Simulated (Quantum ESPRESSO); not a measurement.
# MoP (P-6m2): functionals and potentials for phonons, part 3 of 4

Wanted: the same phonon run on MoP (P-6m2) at several levels.

Quantum ESPRESSO 7.5; DFT LDA, scalar-relativistic, plane waves, PseudoDojo norm-conserving pseudopotentials.

So far, highest optical zone-centre mode (no LO-TO term) (cm⁻¹): step 6 (modes with the sum rule) 414; step 10 (PBE PseudoDojo norm-conserving, cell volume +4.5 %) 396.

### Step 11. Check by a frozen phonon, PBE, PseudoDojo NC

Level of this step: DFT PBE, scalar-relativistic, plane waves, PseudoDojo norm-conserving pseudopotentials (Quantum ESPRESSO).

The atoms are moved along one mode, by 0.015 Å at most in any Cartesian component, and the restoring forces give its frequency without the response code: a check of the response kernel of this functional.

frozen.in reads:

```
&CONTROL
  calculation = 'scf'
  prefix      = 'x'
  outdir      = './tmp'
  pseudo_dir  = './pseudo'
  tprnfor     = .true.
/
&SYSTEM
  ibrav       = 4
  celldm(1)   = 6.12600083
  celldm(3)   = 0.98589178
  nat         = 2
  ntyp        = 2
  ecutwfc     = 80.0
  occupations = 'smearing'
  smearing    = 'mv'
  degauss     = 0.02
/
&ELECTRONS
  conv_thr         = 1.0d-11
  mixing_beta      = 0.7
  electron_maxstep = 100
/
ATOMIC_SPECIES
 Mo     95.9500  Mo.upf
 P      30.9738  P.upf
ATOMIC_POSITIONS crystal
 Mo    -0.000862352  -0.001724704   0.000000000
 P      0.336004817   0.672009633   0.500000000
K_POINTS automatic
 15 15 12 0 0 0
```

The run is started by

```
> OMP_NUM_THREADS=1 mpirun -n 4 pw.x -nk 4 -in frozen.in > frozen.out
```

Output:

```text
[banner, memory and clock lines left out]
Program PWSCF v.7.5

     G-vector sticks info

     bravais-lattice index     =            4
     lattice parameter (alat)  =       6.1260  a.u.
     unit-cell volume          =     196.2868 (a.u.)^3
     number of atoms/cell      =            2
     number of atomic types    =            2
     number of electrons       =        19.00
     number of Kohn-Sham states=           14
     kinetic-energy cutoff     =      80.0000  Ry
     charge density cutoff     =     320.0000  Ry
     scf convergence threshold =      1.0E-11
     mixing beta               =       0.7000
     number of iterations used =            8  plain     mixing
     Exchange-correlation= PBE
                           (   1   4   3   4   0   0   0)

     celldm(1)=   6.126001  celldm(2)=   0.000000  celldm(3)=   0.985892
     celldm(4)=   0.000000  celldm(5)=   0.000000  celldm(6)=   0.000000

     crystal axes: (cart. coord. in units of alat)
               a(1) = (   1.000000   0.000000   0.000000 )
               a(2) = (  -0.500000   0.866025   0.000000 )
               a(3) = (   0.000000   0.000000   0.985892 )

     reciprocal axes: (cart. coord. in units 2 pi/alat)
               b(1) = (  1.000000  0.577350 -0.000000 )
               b(2) = (  0.000000  1.154701  0.000000 )
               b(3) = (  0.000000 -0.000000  1.014310 )

     PseudoPot. # 1 for Mo read from file:
     ./pseudo/Mo.upf
     Pseudo is Norm-conserving + core correction, Zval = 14.0
     Using radial grid of 1640 points,  6 beta functions with:
                l(1) =   0
                l(2) =   0
                l(3) =   1
                l(4) =   1
                l(5) =   2
                l(6) =   2

     PseudoPot. # 2 for P  read from file:
     ./pseudo/P.upf
     Pseudo is Norm-conserving + core correction, Zval =  5.0
     Using radial grid of 1298 points,  6 beta functions with:
                l(1) =   0
                l(2) =   0
                l(3) =   1
                l(4) =   1
                l(5) =   2
                l(6) =   2

     atomic species   valence    mass     pseudopotential
     Mo               14.00    95.95000     Mo( 1.00)
     P                 5.00    30.97380     P ( 1.00)

      4 Sym. Ops. (no inversion) found

   Cartesian axes

     site n.     atom                  positions (alat units)
         1        Mo     tau(   1) = (   0.0000000  -0.0014936   0.0000000  )
         2        P      tau(   2) = (   0.0000000   0.5819774   0.4929459  )

     number of k points=   448  Marzari-Vanderbilt smearing, width (Ry)=  0.0200

     Number of k-points >= 100: set verbosity='high' to print them.

     Dense  grid:    19013 G-vectors     FFT dimensions: (  36,  36,  36)

     Initial potential from superposition of free atoms

     starting charge      18.9984, renormalised to      19.0000
     Starting wfcs are   14 randomized atomic wfcs

     per-process dynamical memory:    76.4 Mb

     Self-consistent Calculation

     iteration #  1     ecut=    80.00 Ry     beta= 0.70
     Davidson diagonalization with overlap
     ethr =  1.00E-02,  avg # of iterations =  5.2

     total energy              =    -154.37522156 Ry
     estimated scf accuracy    <       0.25886818 Ry

     iteration #  2     ecut=    80.00 Ry     beta= 0.70
     Davidson diagonalization with overlap
     ethr =  1.36E-03,  avg # of iterations =  2.3

     total energy              =    -154.39481025 Ry
     estimated scf accuracy    <       0.56448734 Ry

     iteration #  3     ecut=    80.00 Ry     beta= 0.70
     Davidson diagonalization with overlap
     ethr =  1.36E-03,  avg # of iterations =  2.0

     total energy              =    -154.50542626 Ry
     estimated scf accuracy    <       0.00323686 Ry

     iteration #  4     ecut=    80.00 Ry     beta= 0.70
     Davidson diagonalization with overlap
     ethr =  1.70E-05,  avg # of iterations =  3.6

     total energy              =    -154.50619704 Ry
     estimated scf accuracy    <       0.00003400 Ry

     iteration #  5     ecut=    80.00 Ry     beta= 0.70
     Davidson diagonalization with overlap
     ethr =  1.79E-07,  avg # of iterations =  4.3

     total energy              =    -154.50621962 Ry
     estimated scf accuracy    <       0.00000169 Ry

     iteration #  6     ecut=    80.00 Ry     beta= 0.70
     Davidson diagonalization with overlap
     ethr =  8.89E-09,  avg # of iterations =  2.1

     total energy              =    -154.50621999 Ry
     estimated scf accuracy    <       0.00000004 Ry

     iteration #  7     ecut=    80.00 Ry     beta= 0.70
     Davidson diagonalization with overlap
     ethr =  2.03E-10,  avg # of iterations =  3.0

     total energy              =    -154.50622000 Ry
     estimated scf accuracy    <       0.00000001 Ry

     iteration #  8     ecut=    80.00 Ry     beta= 0.70
     Davidson diagonalization with overlap
     ethr =  5.64E-11,  avg # of iterations =  2.0

     total energy              =    -154.50622000 Ry
     estimated scf accuracy    <          5.9E-11 Ry

     iteration #  9     ecut=    80.00 Ry     beta= 0.70
     Davidson diagonalization with overlap
     ethr =  3.10E-13,  avg # of iterations =  4.6

     total energy              =    -154.50622000 Ry
     estimated scf accuracy    <          8.6E-11 Ry

     iteration # 10     ecut=    80.00 Ry     beta= 0.70
     Davidson diagonalization with overlap
     ethr =  3.10E-13,  avg # of iterations =  1.9

     End of self-consistent calculation

     Number of k-points >= 100: set verbosity='high' to print the bands.

     the Fermi energy is    17.1169 ev

!    total energy              =    -154.50622000 Ry
     estimated scf accuracy    <          7.7E-12 Ry
     smearing contrib. (-TS)   =       0.00012548 Ry
     internal energy E=F+TS    =    -154.50634548 Ry

     The total energy is F=E-TS. E is the sum of the following terms:
     one-electron contribution =     -28.81552009 Ry
     hartree contribution      =      25.08358438 Ry
     xc contribution           =     -24.92339173 Ry
     ewald contribution        =    -125.85101804 Ry

     convergence has been achieved in  10 iterations

     Forces acting on atoms (cartesian axes, Ry/au):

     atom    1 type  1   force =     0.00000000    0.01025724    0.00000000
     atom    2 type  2   force =     0.00000000   -0.01025724    0.00000000

     Total force =     0.014506     Total SCF correction =     0.000001

     XML data file, charge density, pseudopotentials, collected wavefunctions
```

Elapsed: 78 s, on 4 MPI ranks of Intel Xeon at 2.70GHz, shared host.

Read from the output:

* frequency from the forces: 392.9 cm⁻¹
* frequency from linear response: 395.6 cm⁻¹

The forces give 392.9 cm⁻¹ against 395.6 cm⁻¹ from linear response after the sum rule.

### Step 12. A frozen mode, PBE, PseudoDojo NC

The atoms are moved along one mode, by 0.015 Å at most in any Cartesian component, and the restoring forces give its frequency without the response code: a check of the response kernel of this functional.

Changes to frozen.in since step 11:

```diff
@@ -27,4 +27,4 @@
 ATOMIC_POSITIONS crystal
- Mo    -0.000862352  -0.001724704   0.000000000
- P      0.336004817   0.672009633   0.500000000
+ Mo     0.000000000   0.000000000  -0.001515012
+ P      0.333333333   0.666666667   0.504693360
 K_POINTS automatic
```

Output:

```text
[banners, grids, parts of the stress and lines that vanish by symmetry left out]
[banner, memory and clock lines left out]
Program PWSCF v.7.5

[...]
kinetic-energy cutoff     =      80.0000  Ry
     charge density cutoff     =     320.0000  Ry
     scf convergence threshold =      1.0E-11
[...]
Exchange-correlation= PBE
                           (   1   4   3   4   0   0   0)
[...]
6 Sym. Ops. (no inversion) found
[...]
number of k points=   284  Marzari-Vanderbilt smearing, width (Ry)=  0.0200
[...]
End of self-consistent calculation
[...]
the Fermi energy is    17.1170 ev
!    total energy              =    -154.50622268 Ry
[...]
convergence has been achieved in  11 iterations
[...]
atom    1 type  1   force =     0.00000000    0.00000000    0.01015927
     atom    2 type  2   force =     0.00000000    0.00000000   -0.01015927
     Total force =     0.014367     Total SCF correction =     0.000001

     XML data file, charge density, pseudopotentials, collected wavefunctions
```

Elapsed: 46 s, on 4 MPI ranks.

Numbers from this step:

```
frequency from the forces      : 391 cm⁻¹
frequency from linear response : 391.1 cm⁻¹
```

The forces give 391.0 cm⁻¹ against 391.1 cm⁻¹ from linear response after the sum rule.

### Step 13. Relaxing the cell and atoms, PBEsol, PseudoDojo NC

The potential files change with the level, under the same file names as before.

This step: DFT PBEsol, scalar-relativistic, plane waves, PseudoDojo norm-conserving pseudopotentials (Quantum ESPRESSO 7.5).

relax.in reads:

```
&CONTROL
  calculation   = 'vc-relax'
  prefix        = 'x'
  outdir        = './tmp'
  pseudo_dir    = './pseudo'
  tprnfor       = .true.
  tstress       = .true.
  forc_conv_thr = 2.0d-05
  etot_conv_thr = 1.0d-07
  nstep         = 40
/
&SYSTEM
  ibrav       = 4
  celldm(1)   = 6.03004125
  celldm(3)   = 0.98922129
  nat         = 2
  ntyp        = 2
  ecutwfc     = 96
  occupations = 'smearing'
  smearing    = 'mv'
  degauss     = 0.02
/
&ELECTRONS
  conv_thr         = 1.0d-11
  mixing_beta      = 0.7
  electron_maxstep = 100
/
&IONS
/
&CELL
  press_conv_thr = 0.2
/
ATOMIC_SPECIES
 Mo     95.9500  Mo.upf
 P      30.9738  P.upf
ATOMIC_POSITIONS crystal
 Mo     0.000000000   0.000000000   0.000000000
 P      0.333333333   0.666666667   0.500000000
K_POINTS automatic
 15 15 12 0 0 0
```

The run is started by

```
> OMP_NUM_THREADS=1 mpirun -n 4 pw.x -nk 4 -in relax.in > relax.out
```

Output:

```text
[banners, grids, parts of the stress and lines that vanish by symmetry left out]
[banner, memory and clock lines left out]
Program PWSCF v.7.5

[...]
kinetic-energy cutoff     =      96.0000  Ry
     charge density cutoff     =     384.0000  Ry
     scf convergence threshold =      1.0E-11
[...]
energy convergence thresh.=      1.0E-07
     force convergence thresh. =      2.0E-05
     press convergence thresh. =      2.0E-01
     Exchange-correlation= PBESOL
                           (   1   4  10   8   0   0   0)
[...]
12 Sym. Ops. (no inversion) found
[...]
number of k points=   189  Marzari-Vanderbilt smearing, width (Ry)=  0.0200
[...]
End of self-consistent calculation
[...]
the Fermi energy is    17.9308 ev
!    total energy              =    -154.50623983 Ry
[...]
12 Sym. Ops. (no inversion) found
[...]
number of k points=   189  Marzari-Vanderbilt smearing, width (Ry)=  0.0200
[...]
c_bands:  1 eigenvalues not converged
     c_bands:  1 eigenvalues not converged
     c_bands:  1 eigenvalues not converged
     c_bands:  1 eigenvalues not converged
[...]
c_bands:  1 eigenvalues not converged
     c_bands:  1 eigenvalues not converged
[...]
End of self-consistent calculation
[...]
the Fermi energy is    17.6051 ev
!    total energy              =    -154.50662538 Ry
[...]
convergence has been achieved in  11 iterations
[...]
atom    1 type  1   force =     0.00000000    0.00000000    0.00000000
     atom    2 type  2   force =     0.00000000    0.00000000    0.00000000
     Total force =     0.000000     Total SCF correction =     0.000000
[...]
total   stress  (Ry/bohr**3)                   (kbar)     P=        0.06
[...]
XML data file, charge density, pseudopotentials, collected wavefunctions
```

It took 3.3 min on 4 MPI ranks.

Relaxation path:

```csv
step,energy less that of the first step (eV),largest force (eV/Å),pressure (GPa),volume (Å³)
1,0.0000,0.0000,3.88,27.83
2,-0.0047,0.0000,-1.08,28.39
3,-0.0052,0.0000,-0.02,28.27
4,-0.0052,0.0000,0.01,28.27
5,-0.0052,0.0000,0.01,28.27
6,-0.0052,0.0000,0.01,28.27
```

```csv
"conventional cell, symmetrised",before,after,change
a (Å),3.191,3.207,+0.5 %
b (Å),3.191,3.207,+0.5 %
c (Å),3.157,3.174,+0.5 %
volume (Å³/atom),13.92,14.13,+1.6 %
```

Final coordinates:

```
Mo P
1.0
     3.20685    0.00000    0.00000
    -1.60342    2.77721    0.00000
     0.00000    0.00000    3.17390
Mo P
1 1
Cartesian
  0.0000 0.0000 0.0000
  0.0000 1.8515 1.5870
```

This step gave:

```
volume per atom : 14.13 Å³
pressure        : 0.006000 GPa
```

The volume changes by +1.6 % from the cell with which this run began.

### Step 14. Self-consistent run for the response, PBEsol, PseudoDojo NC

scf.in reads:

```
&CONTROL
  calculation = 'scf'
  prefix      = 'x'
  outdir      = './tmp'
  pseudo_dir  = './pseudo'
  tprnfor     = .true.
  tstress     = .true.
/
&SYSTEM
  ibrav       = 4
  celldm(1)   = 6.06006171
  celldm(3)   = 0.98972722
  nat         = 2
  ntyp        = 2
  ecutwfc     = 80.0
  occupations = 'smearing'
  smearing    = 'mv'
  degauss     = 0.02
/
&ELECTRONS
  conv_thr         = 1.0d-12
  mixing_beta      = 0.7
  electron_maxstep = 100
/
ATOMIC_SPECIES
 Mo     95.9500  Mo.upf
 P      30.9738  P.upf
ATOMIC_POSITIONS crystal
 Mo     0.000000000   0.000000000   0.000000000
 P      0.333333333   0.666666667   0.500000000
K_POINTS automatic
 15 15 12 0 0 0
```

The run is started by

```
> OMP_NUM_THREADS=1 mpirun -n 4 pw.x -nk 4 -in scf.in > scf.out
```

Output:

```text
[banners, grids, parts of the stress and lines that vanish by symmetry left out]
[banner, memory and clock lines left out]
Program PWSCF v.7.5

[...]
kinetic-energy cutoff     =      80.0000  Ry
     charge density cutoff     =     320.0000  Ry
     scf convergence threshold =      1.0E-12
[...]
Exchange-correlation= PBESOL
                           (   1   4  10   8   0   0   0)
[...]
12 Sym. Ops. (no inversion) found
[...]
number of k points=   189  Marzari-Vanderbilt smearing, width (Ry)=  0.0200
[...]
End of self-consistent calculation
[...]
the Fermi energy is    17.6051 ev
!    total energy              =    -154.50658145 Ry
[...]
convergence has been achieved in  11 iterations
[...]
atom    1 type  1   force =     0.00000000    0.00000000    0.00000000
     atom    2 type  2   force =     0.00000000    0.00000000    0.00000000
     Total force =     0.000000     Total SCF correction =     0.000000
[...]
total   stress  (Ry/bohr**3)                   (kbar)     P=       -0.01
[...]
XML data file, charge density, pseudopotentials, collected wavefunctions
```

The job ended after 37 s (4 MPI ranks).

This step gave:

```yaml
pressure: -6.67e-4 GPa
```

(Continued in part 4 of 4.)

[Host names and launcher messages were left out of these logs when they were recorded.]

[Logs are printed without paths, hosts, clocks, repeated set-up lines and the standing remarks that a program may print on its own settings, such as how far it seeks lower states.]

[Hosts, paths, dates, database ids (printed as entryN), source tags and the programs' standing remarks are cut or masked in the printed files.]
